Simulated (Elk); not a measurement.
**Collinear magnetic orders of YFe2 with Elk**

Does YFe2 prefer parallel or opposed moments, or none?

Program: Elk 11.2.3 (patched build). Level of theory: PBE; all-electron APW+lo, Dirac cores, scalar-relativistic bands. Results are calculated unless marked as measured.

Most raw output is cut from this account.

**1. Set-up**

Symmetry: Fd-3m, No. 227, cubic system. The conventional cell has a = 7.349 Å, b = 7.349 Å, c = 7.349 Å, α = 90.00°, β = 90.00°, γ = 90.00°. Y has 12 Fe at 3.05 Å and 4 Y at 3.18 Å nearest. Nearest to Fe lie 6 Fe at 2.60 Å and 6 Y at 3.05 Å. Farther neighbours are not listed.

Coordinates:

```cif
data_structure
_symmetry_space_group_name_H-M 'P 1'
_symmetry_Int_Tables_number 1
_cell_length_a 5.1967
_cell_length_b 5.1967
_cell_length_c 5.1967
_cell_angle_alpha 60.000
_cell_angle_beta 60.000
_cell_angle_gamma 60.000
_cell_volume 99.23
loop_
_atom_site_label
_atom_site_type_symbol
_atom_site_fract_x
_atom_site_fract_y
_atom_site_fract_z
_atom_site_occupancy
Y1 Y 0.25000 0.25000 0.25000 1
Y2 Y 0.00000 0.00000 0.00000 1
Fe3 Fe 0.62500 0.62500 0.62500 1
Fe4 Fe 0.12500 0.62500 0.62500 1
Fe5 Fe 0.62500 0.12500 0.62500 1
Fe6 Fe 0.62500 0.62500 0.12500 1
```

The cell comes from a database of computed structures and need not be the stable phase.

**2. Run 1 (ferro ++++)**

The parallel start comes first: it fits the smallest cell, keeps the most symmetry and shows whether parallel moments form.

Moments are seeded by fields in the spheres (the last three columns under atoms), set against the wanted direction and reduced each loop.

elk.in reads:

```
tasks
  0

xctype
  20

rgkmax
  6.0

nempty
  14

swidth
  0.002

reducebf
  0.5

epsengy
  1e-05

maxscl
  100

lmaxi
  3

spinpol
  .true.

sppath
  './'

avec
  0.00000000000 6.94396774784 6.94396774784
  6.94396774784 0.00000000000 6.94396774784
  6.94396774784 6.94396774784 0.00000000000

atoms
  2
  'Y.in'
  2
  0.2500000000 0.2500000000 0.2500000000   0.000000 0.000000 0.000000
  0.0000000000 0.0000000000 0.0000000000   0.000000 0.000000 0.000000
  'Fe.in'
  4
  0.6250000000 0.6250000000 0.6250000000   0.000000 0.000000 -0.084000
  0.1250000000 0.6250000000 0.6250000000   0.000000 0.000000 -0.084000
  0.6250000000 0.1250000000 0.6250000000   0.000000 0.000000 -0.084000
  0.6250000000 0.6250000000 0.1250000000   0.000000 0.000000 -0.084000

ngridk
  6 6 6
```

On the command line:

```console
$ OMP_NUM_THREADS=2 elk
```

Elapsed: 7.2 min, on 2 threads of Arm Neoverse V2, shared host; peak memory 0.35 GiB.

Spin moment in the muffin-tin sphere by atom:

| atom | spin moment in the muffin-tin sphere (μB) |
| --- | --- |
| Y1 | -0.32 |
| Y2 | -0.32 |
| Fe3 | 2.08 |
| Fe4 | 2.08 |
| Fe5 | 2.08 |
| Fe6 | 2.08 |

Read from the output:

```
density of states at the Fermi level : 7.166 states/eV/cell
moment between the spheres           : -0.7577 μB
magnetization                        : 6.930 μB
final state                          : ferromagnetic
```

After 23 cycles the largest moment stands at 2.08 μB.

**3. Run 2 (antiferro ++--)**

An opposed order shows whether the pairs that it reverses prefer unlike signs.

Edit elk.in of step 2 so:

```diff
@@ -48,4 +48,4 @@
   0.1250000000 0.6250000000 0.6250000000   0.000000 0.000000 -0.084000
-  0.6250000000 0.1250000000 0.6250000000   0.000000 0.000000 -0.084000
-  0.6250000000 0.6250000000 0.1250000000   0.000000 0.000000 -0.084000
+  0.6250000000 0.1250000000 0.6250000000   0.000000 0.000000 0.084000
+  0.6250000000 0.6250000000 0.1250000000   0.000000 0.000000 0.084000
```

On the command line:

```console
$ OMP_NUM_THREADS=2 elk
```

Run time: 9.8 min. Hardware: 2 threads; peak memory 0.33 GiB.

The run was cut off at its time limit.

It was cut off while still iterating. More time helps where the residual falls; where it has stalled, the mixing must change.

After 16 loops the RMS change of the potential stands at 9e-06 Ha, still falling.

**4. Run 3 (ferri +++-)**

Reversing part of the moments tests the sign of the couplings between them.

Edit elk.in of step 3 so:

```diff
@@ -48,3 +48,3 @@
   0.1250000000 0.6250000000 0.6250000000   0.000000 0.000000 -0.084000
-  0.6250000000 0.1250000000 0.6250000000   0.000000 0.000000 0.084000
+  0.6250000000 0.1250000000 0.6250000000   0.000000 0.000000 -0.084000
   0.6250000000 0.6250000000 0.1250000000   0.000000 0.000000 0.084000
```

On the command line:

```console
$ OMP_NUM_THREADS=2 elk
```

Run time: 12 min. Hardware: 2 threads; peak memory 0.34 GiB.

The run was cut off at its time limit.

It was cut off while still iterating. More time helps where the residual falls; where it has stalled, the mixing must change.

After 19 loops the RMS change of the potential stands at 2e-03 Ha, and it does not fall steadily.

**5. Order 4, typed as no spin polarisation**

A run without seeds gives the energy of the state without moments.

elk.in reads:

```
tasks
  0

xctype
  20

rgkmax
  6.0

nempty
  14

swidth
  0.002

epsengy
  1e-05

maxscl
  100

lmaxi
  3

sppath
  './'

avec
  0.00000000000 6.94396774784 6.94396774784
  6.94396774784 0.00000000000 6.94396774784
  6.94396774784 6.94396774784 0.00000000000

atoms
  2
  'Y.in'
  2
  0.2500000000 0.2500000000 0.2500000000   0.000000 0.000000 0.000000
  0.0000000000 0.0000000000 0.0000000000   0.000000 0.000000 0.000000
  'Fe.in'
  4
  0.6250000000 0.6250000000 0.6250000000   0.000000 0.000000 0.000000
  0.1250000000 0.6250000000 0.6250000000   0.000000 0.000000 0.000000
  0.6250000000 0.1250000000 0.6250000000   0.000000 0.000000 0.000000
  0.6250000000 0.6250000000 0.1250000000   0.000000 0.000000 0.000000

ngridk
  6 6 6
```

On the command line:

```console
$ OMP_NUM_THREADS=2 elk
```

The job ended after 29 s (2 threads; peak memory 0.14 GiB; 55 s of CPU time).

Read from the output:

```yaml
density_of_states_at_the_fermi_level: 15.51 states/eV/cell
final_state: non-magnetic (no spin polarisation)
```

It lies 306 meV a seeded atom over the first start.

**6. The states side by side**

These are free energies at a smearing of 0.0544 eV, so its entropy term is in the differences. They are divided by the number of seeded atoms, so that cells of unlike size compare.

Orders:

| start | final state | typed order kept | energy over the lowest (meV a seeded atom) | largest sphere moment (μB) | net moment (μB a primitive cell) | DOS at the Fermi level (states/eV a primitive cell) | mesh matched | CPU time (s) |
| --- | --- | --- | --- | --- | --- | --- | --- | --- |
| ferro ++++ | ferromagnetic | yes | 0 | 2.084 | 6.93 | 7.166 | yes | 853.2 |
| no spin polarisation | non-magnetic | - | 306.2 | 0 | 0 | 15.51 | yes | 55.09 |

**7. Summary of results**

```yaml
lower_run: with moments
largest_site_moment: 2.08 μB
next_state: non-magnetic, 306 meV a seeded atom higher
energy_gained_by_spin_polarisation: 306 meV a seeded atom
```

No opposed order could be compared. The parallel start holds moments up to 2.08 μB. 2 starts gave no converged result and are missing from the ranking; a lower order may hide there. No antiferromagnetic order was obtained, so the session says nothing on how the moments order.

[Logs and program files are shortened in this print: banners, set-up blocks, solver, clock and traceback lines can be left out without a mark of their own.]

[Logs are printed without paths, hosts, clocks, repeated set-up lines and the standing remarks that a program may print on its own settings, such as how far it seeks lower states.]

[Hosts, paths, dates, database ids (printed as entryN), source tags and the programs' standing remarks are cut or masked in the printed files.]

[Where a cell is said to come from a database of computed structures, the database is the Materials Project.]
